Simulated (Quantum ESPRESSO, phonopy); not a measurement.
## NaI: free energy at 0 K against volume, fitted and tested on a withheld row

System: NaI, 1 Na and 1 I in the cell, space group Fm-3m. From the study “NaI (Fm-3m): a volume series of phonon spectra”.

Method: DFT PBE+D3(BJ), scalar-relativistic, plane waves, GBRV ultrasoft pseudopotentials (Quantum ESPRESSO 7.5). Settings shared by all rows: cutoff 45 Ry. The supercell is 7.6 Å across at its narrowest and was not tested against a larger one: only its own wavevectors are exact, and acoustic branches between them, with the entropy at low temperature, can be off.

Results; the value marked ? is withheld:

```
volume (Å³/atom)  free energy at 0 K (meV/atom)
           31.59                           2.48
          32.235                           0.94
           32.88                              ?
          33.524                           2.39
          34.169                           4.99
          34.975                           9.82
```

Q: Choose a law, fit it, and give the withheld free energy at 0 K (volume = 32.88 Å³/atom).

**Law.** Energy against volume follows the Birch–Murnaghan form, which is a polynomial in the Eulerian strain: second order (which fixes B′ at 4), a parabola in t = (V/33.524)^(−2/3) − 1. In symbols, E = c0 + c1 t + c2 t², with free energy at 0 K in meV/atom.

**Fit.** Least squares on 5 rows gives c0 = 2.3694, c1 = -157.545 and c2 = 3956.25.

```
volume (Å³/atom)          t  computed    fit  computed − fit
           31.59   0.040409      2.48  2.463           0.017
          32.235   0.026484      0.94  0.972          -0.032
          33.524          0      2.39  2.369           0.021
          34.169  -0.012624      4.99  4.989           0.001
          34.975  -0.027853      9.82  9.827          -0.007
```

The slope vanishes at t = 0.01991, so the minimum lies at V = 33.524 × (1 + t)^(−3/2) = 32.55 Å³/atom. There B = V d²E/dV² = (4/9)(1 + t)² (d²E/dt²) / V = 18 GPa.

**Prediction.** At volume = 32.88 Å³/atom, t = 0.013015, so the law predicts 0.989 meV/atom. The computed value is 0.98 meV/atom, 0.009 below the prediction. The row lies between fitted rows, so this is an interpolation. The miss is smaller than the rms residual of the fit, 0.019.

Measured cost of this study's runs, whether or not they are used above (PBE+D3(BJ), NaI, cutoff 45 Ry), on shared hosts:

| program | run | atoms | k-mesh | supercell | hardware | runs | wall time |
| --- | --- | --- | --- | --- | --- | --- | --- |
| Quantum ESPRESSO's pw.x | SCF | 2 | 6×6×6 | – | 8 MPI ranks of Arm Neoverse V1 | 7 | 2.7 to 3.5 s each |
| Quantum ESPRESSO's pw.x | cell relaxation | 2 | 6×6×6 | – | 8 MPI ranks of Arm Neoverse V1 | 1 | 16 s |
| Quantum ESPRESSO's d3hess.x | Hessian of the dispersion term | 2 | 6×6×6 | – | 1 thread of Arm Neoverse V1 | 5 | 1.5 to 1.6 s each |
| Quantum ESPRESSO's ph.x | phonons by linear response | 2 | 6×6×6 | – | 8 MPI ranks of Arm Neoverse V1 | 6 | 46 to 51 s each |
| Quantum ESPRESSO's pw.x | SCF | 16 in the unit cell | 3×3×3 | 2×2×2 | 4 MPI ranks of Arm Neoverse V1 | 7 | 2.3 to 2.6 min each |

Each time is that of one step. Some steps read the files of earlier runs, which need not all be listed here.

[Logs are printed without paths, hosts, clocks, repeated set-up lines and the standing remarks that a program may print on its own settings, such as how far it seeks lower states.]

[Hosts, paths, dates, database ids (printed as entryN), source tags and the programs' standing remarks are cut or masked in the printed files.]

[A step with changed settings may run another functional than the one named; its input shows which.]
